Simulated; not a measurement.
# V_Ti (−2) in a 96-atom cell of TiO2 (Pbcn)

Wanted: the geometry of V_Ti at charge −2 in TiO2 (Pbcn), and the states that it brings. We take a cell of 96 host atoms with 1 Ti taken out.

Program: an electronic-structure code. Level of theory: plane-wave PAW DFT, r2SCAN; relaxation and single points of a defect supercell at fixed charge in a uniform background. Results are calculated unless marked as measured.

## 1. Starting point

The cell holds 95 atoms: 31 Ti and 64 O. Its edges and angles: a = 9.092 Å, b = 11.028 Å, c = 9.789 Å, α = 90.0°, β = 90.0°, γ = 90.0°. It derives from TiO2 (space group Pbcn). Nearest the centre at fractional (0.500, 0.412, 0.625): O67 at 1.87 Å, O17 at 1.87 Å, O19 at 1.95 Å, O54 at 1.95 Å, O47 at 2.10 Å, O93 at 2.10 Å, Ti87 at 3.12 Å, Ti75 at 3.12 Å. The cell carries charge −2.

Known beforehand: the electronic dielectric constant, (8.12, 6.56, 7.66), and the static one, (96.87, 32.60, 88.34), computed on the host (DFPT, PBEsol, on the r2SCAN cell), and a cell off the functional's own equilibrium shifts the ionic part.

The cell's shortest repeat is 9.1 Å.

The total moment is held at 2 μB.

## 2. Relaxation, r2SCAN

Random displacements of about 0.05 Å break the site symmetry at the start, so that the relaxation can reach a distorted minimum if there is one. Forces are taken at one point at (¼, ¼, ¼). The cell holds 2 electrons more than the neutral one, with a uniform background that keeps it neutral on the whole. The moment is locked at 2 μB to get this spin state; other moments, where tried, are runs of their own.

qm2_M2.relax/input.yaml

```yaml
crystal:
  lattice:
    - [9.09218302, 0.0, 0.0]
    - [0.0, 11.02768453, 0.0]
    - [0.0, 0.0, 9.78927108]
  atoms:
    - { symbol: Ti, position: [0.25, 0.33790859, 0.375] }
    - { symbol: Ti, position: [0.0, 0.41209141, 0.125] }
[... 2 atom lines left out ...]
    - { symbol: O, position: [0.36443559, 0.30908112, 0.04041709] }
    - { symbol: O, position: [0.11443559, 0.44091888, 0.45958291] }
    - { symbol: O, position: [0.38556441, 0.44091888, 0.29041709] }
[... 1 atom line left out ...]
    - { symbol: O, position: [0.36443559, 0.19091888, 0.29041709] }
[... 2 atom lines left out ...]
    - { symbol: O, position: [0.13556441, 0.19091888, 0.45958291] }
    - { symbol: Ti, position: [0.25, 0.33790859, 0.875] }
    - { symbol: Ti, position: [0.0, 0.41209141, 0.625] }
    - { symbol: Ti, position: [0.25, 0.16209141, 0.625] }
[... 1 atom line left out ...]
    - { symbol: O, position: [0.36443559, 0.30908112, 0.54041709] }
[... 1 atom line left out ...]
    - { symbol: O, position: [0.38556441, 0.44091888, 0.79041709] }
    - { symbol: O, position: [0.13556441, 0.30908112, 0.70958291] }
    - { symbol: O, position: [0.36443559, 0.19091888, 0.79041709] }
[... 1 atom line left out ...]
    - { symbol: O, position: [0.38556441, 0.05908112, 0.54041709] }
[... 9 atom lines left out ...]
    - { symbol: O, position: [0.36443559, 0.69091888, 0.29041709] }
[... 1 atom line left out ...]
    - { symbol: O, position: [0.38556441, 0.55908112, 0.04041709] }
[... 3 atom lines left out ...]
    - { symbol: Ti, position: [0.25, 0.66209141, 0.625] }
[... 1 atom line left out ...]
    - { symbol: O, position: [0.36443559, 0.80908112, 0.54041709] }
[... 3 atom lines left out ...]
    - { symbol: O, position: [0.36443559, 0.69091888, 0.79041709] }
    - { symbol: O, position: [0.11443559, 0.55908112, 0.70958291] }
    - { symbol: O, position: [0.38556441, 0.55908112, 0.54041709] }
[... 1 atom line left out ...]
    - { symbol: Ti, position: [0.75, 0.33790859, 0.375] }
[... 2 atom lines left out ...]
    - { symbol: Ti, position: [0.5, 0.08790859, 0.375] }
[... 1 atom line left out ...]
    - { symbol: O, position: [0.61443559, 0.44091888, 0.45958291] }
[... 1 atom line left out ...]
    - { symbol: O, position: [0.63556441, 0.30908112, 0.20958291] }
[... 3 atom lines left out ...]
    - { symbol: O, position: [0.63556441, 0.19091888, 0.45958291] }
    - { symbol: Ti, position: [0.75, 0.33790859, 0.875] }
    - { symbol: Ti, position: [0.75, 0.16209141, 0.625] }
    - { symbol: Ti, position: [0.5, 0.08790859, 0.875] }
    - { symbol: O, position: [0.86443559, 0.30908112, 0.54041709] }
    - { symbol: O, position: [0.61443559, 0.44091888, 0.95958291] }
    - { symbol: O, position: [0.88556441, 0.44091888, 0.79041709] }
    - { symbol: O, position: [0.63556441, 0.30908112, 0.70958291] }
    - { symbol: O, position: [0.86443559, 0.19091888, 0.79041709] }
    - { symbol: O, position: [0.61443559, 0.05908112, 0.70958291] }
[... 1 atom line left out ...]
    - { symbol: O, position: [0.63556441, 0.19091888, 0.95958291] }
[... 3 atom lines left out ...]
    - { symbol: Ti, position: [0.5, 0.58790859, 0.375] }
[... 5 atom lines left out ...]
    - { symbol: O, position: [0.61443559, 0.55908112, 0.20958291] }
[... 1 atom line left out ...]
    - { symbol: O, position: [0.63556441, 0.69091888, 0.45958291] }
[... 2 atom lines left out ...]
    - { symbol: Ti, position: [0.75, 0.66209141, 0.625] }
    - { symbol: Ti, position: [0.5, 0.58790859, 0.875] }
[... 3 atom lines left out ...]
    - { symbol: O, position: [0.63556441, 0.80908112, 0.70958291] }
[... 1 atom line left out ...]
    - { symbol: O, position: [0.61443559, 0.55908112, 0.70958291] }
    - { symbol: O, position: [0.88556441, 0.55908112, 0.54041709] }
    - { symbol: O, position: [0.63556441, 0.69091888, 0.95958291] }
  host:
    repeats: [2, 2, 2]
    atoms:
      - { symbol: Ti, position: [0.5, 0.67581718, 0.75] }
      - { symbol: Ti, position: [0.0, 0.82418282, 0.25] }
      # ... 10 more atoms of the perfect host
total_charge: -2
basis:
  ecutwfc: 500
  xc_grid: 2
hamiltonian:
  xc: r2scan
  pseudopotentials: { kind: paw, paw: { folder: soft_1 } }
kpoints:
  mp_grid: { grid: [1, 1, 1], shift: [0.25, 0.25, 0.25] }
magnetization:
  spin_polarized: true
  initial_magnetization: 2
  spin_locking: { lock_magnetization: hard }
scf:
  occupations: { method: fixed }
  max_iter: 80
output:
  forces: true
  charged_corrections:
    epsilon: [8.12, 6.56, 7.66]
    static_epsilon: [96.87, 32.6, 88.34]
    defect_position: [0.5, 0.412091, 0.625]
relax:
  f_tol: 0.02
  max_steps: 80
  random_displacement: { amplitude: 0.05, seed: 2905 }
checkpoint:
  write: "../qm2_M2.relax.run"
  compress: false
  write_wavefunctions: true
  write_every: 100000
```

The run is started by

```console
dft run input.yaml --threads 32 --pin off --max-ram 56524MiB --backend cuda --events-out ev --progress --plain --runs-dir out --max-vram 78GiB
```

Numbers of over 12 decimals in the logs are rounded to 6 here.

Log:

```text
[... repeated set-up lines and file paths are left out, and long positions are rounded to six places ...]
Warning: This run holds its total moment fixed (magnetization.spin_locking.lock_magnetization: hard) and mixes its density by anderson or broyden (scf.mixing.algorithm, typed or taken by auto). [...]
Engine: dft, aarch64-unknown-linux-gnu
Pseudopotentials: kind: paw
Pseudopotential: Ti, paw, valence charge 12, recommended cutoff 500 eV (meta_gga), soft_1/Ti.paw
Pseudopotential: O, paw, valence charge 6, recommended cutoff 500 eV (meta_gga), soft_1/O.paw
Functional definition: r2SCAN
  parameter k0 = 0.174
  parameter k1 = 0.065
  parameter a1 = 4.9479
  exchange = r2scan_x(k0 = k0, k1 = k1, a1 = a1)
  correlation = r2scan_c
[...]
Crystal: 95 atoms, lattice volume = 981.528 Å³
Basis set: ecut = 500 eV, 24899 PW (Γ), exchange–correlation on 144×162×144 points (8 copies of the dense FFT grid, shifted against one another)
Bands: 475, of which v1, the nominal top of the filled ones, is band 379 counted from 1 (378 counted from 0)
Symmetry: 1 space group operations
k-points: 1
Non-local potential: Ti, projectors of the file, l = 0: 3, l = 1: 2, l = 2: 3, l = 3: 1
Non-local potential: O, projectors of the file, l = 0: 2, l = 1: 2, l = 2: 1
PAW form: soft (Blöchl's): semilocal exchange-correlation on the pseudo side does not see the compensation charge
PAW frozen core: Ti, regenerated for the run's functional (the file was generated under x = pbe(κ = 0.804, μ = 0.219515), c = pbe(β = 0.066725))
PAW frozen core: O, regenerated for the run's functional (the file was generated under x = pbe(κ = 0.804, μ = 0.219515), c = pbe(β = 0.066725))
PAW one-centre angular grid: Ti, 590 points (default); XC on 160 Gauss nodes
PAW one-centre angular grid: O, 302 points (default); XC on 160 Gauss nodes
Initial density: superposition of atomic densities (chi_scale 0.1, normalization cell, long waves kept (reshape's long-wave potential 0.47 eV rms))
Starting moments: Σ|m| = 2 μB on 95 of 95 sites
Initial wavefunctions: pseudopotential atomic-orbital guess
[...]
Functional: x = r2scan, c = r2scan; τ floored in thin density (d = 2e-4 eV/Å³)
SCF iter   1: F=—  HF=-114138.449701 eV  |F-HF|=—  |Δ(HF+E_count)|=         —  Δρ=4.60e-2 (↑3.89e-2 ↓4.60e-2)  dr2=7.28e1  dr2_τ=2.69e0  dr2_m=9.60e-1  M=2.000 μB ∫|m|=2.135 μB  β_m=1.20  ethr=3.10e-3  ⟨swp⟩=3.0  Hψ=2588  notcnv=0  defer=169
preconditioner: auto → Resta (q_TF=auto, 2.613 Å⁻¹)  ε∞=7.2  [insulator: Δε(μ)=0.093 eV  Ē_g=10.788 eV  n_scr=282 (ndim 8)  ℏωp=26.8 eV  f_vac=0.001  ε∞_Penn≈7.2]
spin=Collinear: Resta preconditioning applied to the charge; magnetization (m = ρ↑ − ρ↓) channel mixes plain (no charge-response kernel on spin).
SCF iter   2: F=—  HF=-114137.428858 eV  |F-HF|=—  |Δ(HF+E_count)|=    1.02e0  Δρ=2.33e-2 (↑2.28e-2 ↓2.33e-2)  dr2=1.87e1  dr2_τ=3.02e-1  dr2_m=6.33e-2  M=2.000 μB ∫|m|=2.274 μB  β_m=1.20  ethr=3.10e-3  ⟨swp⟩=2.0  Hψ=1543  notcnv=0  defer=173  κ⁻¹=1.0e0(r=1)
[...]
SCF iter  17: F=-114140.695715 eV  HF=-114140.695718 eV  |F-HF|=2.45e-6  |Δ(HF+E_count)|=   6.93e-7  Δρ=1.44e-5 (↑5.04e-6 ↓1.44e-5)  dr2=4.52e-6  dr2_τ=5.77e-8  dr2_m=4.39e-7  M=2.000 μB ∫|m|=2.542 μB  ethr=1.32e-9  ⟨swp⟩=1.5  Hψ=2173  notcnv=0
SCF 1 converged in 17 iterations: F = -114140.695715 eV  dr2 = 4.52e-6
  greatest PAW one-centre occupation: 1.000 electrons in one spin orbital (limit 2), on the Ti atom at site 12 (counted from 0), in its partial waves of l = 1
relax step   1: F+E_penalty+E_count = -114140.69571506 eV  Δ(F+E_penalty+E_count) = +0.000e0 eV  max|allowed force component| = 2.934e0 eV/Å  Δτ_max = 0.0000 Å  (17 SCF iters, dr2 threshold 1.00e-5 eV, accepted)
[... the SCF cycles and remarks between the steps are left out from here to the last step ...]
relax step   2: F+E_penalty+E_count = -114143.40152295 eV  Δ(F+E_penalty+E_count) = -2.706e0 eV  max|allowed force component| = 1.832e0 eV/Å  Δτ_max = 0.1855 Å  (8 SCF iters, dr2 threshold 1.00e-4 eV, accepted)
relax step   3: F+E_penalty+E_count = -114143.39468936 eV  Δ(F+E_penalty+E_count) = +6.834e-3 eV  max|allowed force component| = 3.553e0 eV/Å  Δτ_max = 0.2000 Å  (9 SCF iters, dr2 threshold 1.00e-4 eV, rejected (line search))
relax step   4: F+E_penalty+E_count = -114144.32234682 eV  Δ(F+E_penalty+E_count) = -9.208e-1 eV  max|allowed force component| = 5.372e-1 eV/Å  Δτ_max = 0.0977 Å  (13 SCF iters, accepted)
relax step   5: F+E_penalty+E_count = -114144.46256055 eV  Δ(F+E_penalty+E_count) = -1.402e-1 eV  max|allowed force component| = 6.429e-1 eV/Å  Δτ_max = 0.1000 Å  (8 SCF iters, dr2 threshold 2.48e-5 eV, accepted)
relax step   6: F+E_penalty+E_count = -114144.11032784 eV  Δ(F+E_penalty+E_count) = +3.522e-1 eV  max|allowed force component| = 1.451e0 eV/Å  Δτ_max = 0.1500 Å  (9 SCF iters, dr2 threshold 3.56e-5 eV, rejected (line search))
relax step   7: F+E_penalty+E_count = -114144.53739505 eV  Δ(F+E_penalty+E_count) = -7.483e-2 eV  max|allowed force component| = 1.133e-1 eV/Å  Δτ_max = 0.0423 Å  (13 SCF iters, accepted)
relax step   8: F+E_penalty+E_count = -114144.54201139 eV  Δ(F+E_penalty+E_count) = -4.616e-3 eV  max|allowed force component| = 6.197e-2 eV/Å  Δτ_max = 0.0087 Å  (8 SCF iters, dr2 threshold 8.02e-7 eV, accepted)
relax step   9: F+E_penalty+E_count = -114144.54425338 eV  Δ(F+E_penalty+E_count) = -2.242e-3 eV  max|allowed force component| = 2.916e-2 eV/Å  Δτ_max = 0.0046 Å  (8 SCF iters, accepted)
relax step  10: F+E_penalty+E_count = -114144.54146986 eV  Δ(F+E_penalty+E_count) = +2.784e-3 eV  max|allowed force component| = 9.335e-2 eV/Å  Δτ_max = 0.0133 Å  (10 SCF iters, rejected (line search))
[...]
relax step  11: F+E_penalty+E_count = -114144.54542452 eV  Δ(F+E_penalty+E_count) = -1.171e-3 eV  max|allowed force component| = 1.293e-2 eV/Å  Δτ_max = 0.0052 Å  (10 SCF iters, accepted)
[...]
SCF converged after 2 iterations
[...]
- { symbol: Ti, position: [-0.000126, 0.912294, 0.625002] }
    - { symbol: Ti, position: [0.248651, 0.661919, 0.624285] }
    - { symbol: Ti, position: [0.003097, 0.588801, 0.878398] }
    - { symbol: O, position: [0.363648, 0.812027, 0.540762] }
    - { symbol: O, position: [0.114824, 0.938197, 0.959705] }
    - { symbol: O, position: [0.385408, 0.941529, 0.790211] }
    - { symbol: O, position: [0.134894, 0.809945, 0.709978] }
    - { symbol: O, position: [0.364200, 0.692849, 0.789204] }
    - { symbol: O, position: [0.112198, 0.557786, 0.709757] }
    - { symbol: O, position: [0.376064, 0.566840, 0.535853] }
    - { symbol: O, position: [0.136707, 0.690605, 0.959485] }
    - { symbol: Ti, position: [0.744119, 0.339022, 0.377413] }
    - { symbol: Ti, position: [0.500220, 0.415376, 0.124938] }
    - { symbol: Ti, position: [0.752779, 0.162652, 0.127113] }
    - { symbol: Ti, position: [0.500698, 0.087534, 0.373739] }
    - { symbol: O, position: [0.865802, 0.306966, 0.042159] }
    - { symbol: O, position: [0.623054, 0.447308, 0.442896] }
    - { symbol: O, position: [0.888657, 0.439738, 0.290614] }
    - { symbol: O, position: [0.635352, 0.308888, 0.207371] }
    - { symbol: O, position: [0.865136, 0.187213, 0.288665] }
    - { symbol: O, position: [0.614105, 0.059270, 0.208649] }
    - { symbol: O, position: [0.884793, 0.057659, 0.041154] }
    - { symbol: O, position: [0.635091, 0.190888, 0.458282] }
    - { symbol: Ti, position: [0.753702, 0.338089, 0.879966] }
    - { symbol: Ti, position: [0.752136, 0.161913, 0.625290] }
    - { symbol: Ti, position: [0.500004, 0.087407, 0.876118] }
    - { symbol: O, position: [0.859306, 0.309425, 0.546340] }
    - { symbol: O, position: [0.616308, 0.440321, 0.959875] }
    - { symbol: O, position: [0.884490, 0.438096, 0.789428] }
    - { symbol: O, position: [0.641630, 0.302017, 0.712448] }
    - { symbol: O, position: [0.869956, 0.188141, 0.790914] }
    - { symbol: O, position: [0.614257, 0.061483, 0.709653] }
    - { symbol: O, position: [0.886057, 0.057397, 0.539771] }
    - { symbol: O, position: [0.636355, 0.191308, 0.956381] }
    - { symbol: Ti, position: [0.749104, 0.835326, 0.375402] }
    - { symbol: Ti, position: [0.499710, 0.912296, 0.124932] }
    - { symbol: Ti, position: [0.740392, 0.661016, 0.120450] }
    - { symbol: Ti, position: [0.502099, 0.576990, 0.390858] }
    - { symbol: O, position: [0.864731, 0.808992, 0.039961] }
    - { symbol: O, position: [0.614215, 0.941528, 0.459142] }
    - { symbol: O, position: [0.884840, 0.938203, 0.289600] }
    - { symbol: O, position: [0.635024, 0.809485, 0.208836] }
    - { symbol: O, position: [0.863167, 0.690616, 0.290159] }
    - { symbol: O, position: [0.612232, 0.560695, 0.205662] }
    - { symbol: O, position: [0.885068, 0.557843, 0.040055] }
    - { symbol: O, position: [0.635694, 0.692805, 0.460353] }
    - { symbol: Ti, position: [0.748799, 0.834024, 0.876202] }
    - { symbol: Ti, position: [0.499753, 0.912572, 0.624782] }
    - { symbol: Ti, position: [0.751361, 0.661827, 0.625129] }
    - { symbol: Ti, position: [0.497676, 0.576728, 0.858630] }
    - { symbol: O, position: [0.864998, 0.810140, 0.539421] }
    - { symbol: O, position: [0.613964, 0.941135, 0.959029] }
    - { symbol: O, position: [0.885129, 0.939531, 0.790532] }
    - { symbol: O, position: [0.636248, 0.812082, 0.708510] }
    - { symbol: O, position: [0.867912, 0.691979, 0.790717] }
    - { symbol: O, position: [0.623977, 0.566940, 0.713739] }
    - { symbol: O, position: [0.887945, 0.557735, 0.539859] }
    - { symbol: O, position: [0.635846, 0.691215, 0.958248] }
```

The job ended after 16 s (1 × NVIDIA GB200 with 32 threads of Arm Neoverse V2, shared host; peak memory 2.8 GiB; 58 s of CPU time).

The steps of the relaxation:

```csv
step,energy less that of the first step (eV),largest force component (eV/Å)
1,0.0000,2.9340
2,-2.7058,1.8315
3,-2.6990,3.5533
4,-3.6266,0.5372
5,-3.7668,0.6429
6,-3.4146,1.4508
7,-3.8417,0.1133
8,-3.8463,0.0620
9,-3.8485,0.0292
10,-3.8458,0.0933
11,-3.8497,0.0129
```

Relaxation steps 3, 6, 10 were tried and not accepted.

The atoms that moved most (Å, from the sites as typed, ahead of the random displacement, the mean shift of all atoms taken out):

| atom | dx | dy | dz | length |
| --- | --- | --- | --- | --- |
| Ti87 | -0.021 | -0.119 | -0.158 | 0.199 |
| Ti75 | 0.019 | -0.116 | 0.157 | 0.196 |
| O54 | 0.078 | 0.075 | -0.161 | 0.194 |
| O19 | -0.080 | 0.075 | 0.157 | 0.192 |
| O93 | 0.087 | 0.091 | 0.043 | 0.133 |
| O47 | -0.087 | 0.090 | -0.042 | 0.132 |
| O17 | -0.052 | -0.076 | -0.033 | 0.098 |
| Ti74 | -0.088 | -0.007 | -0.042 | 0.097 |

The largest force component ends at 0.0129 eV/Å, within the tolerance of 0.02 eV/Å. The energy fell by 3.85 eV, counted from the randomly displaced start.

The atoms nearest to the centre after the run:

```
atom  distance (Å)
 O67         1.966
 O17         1.968
 O19         2.134
 O54         2.140
 O93         2.223
 O47         2.223
Ti87         2.920
Ti75         2.926
```

[end of part 1 of 2]

[Logs are printed without paths, hosts, clocks, repeated set-up lines and the standing remarks that a program may print on its own settings, such as how far it seeks lower states.]

[Hosts, paths, dates, database ids (printed as entryN), source tags and the programs' standing remarks are cut or masked in the printed files.]

[A defect's name tells the site on which it was built; relaxed atoms can leave that site.]

[For some hosts the program warned that the k-mesh of the response run may be too coarse for force constants and the static dielectric constant; such warnings are not shown here.]
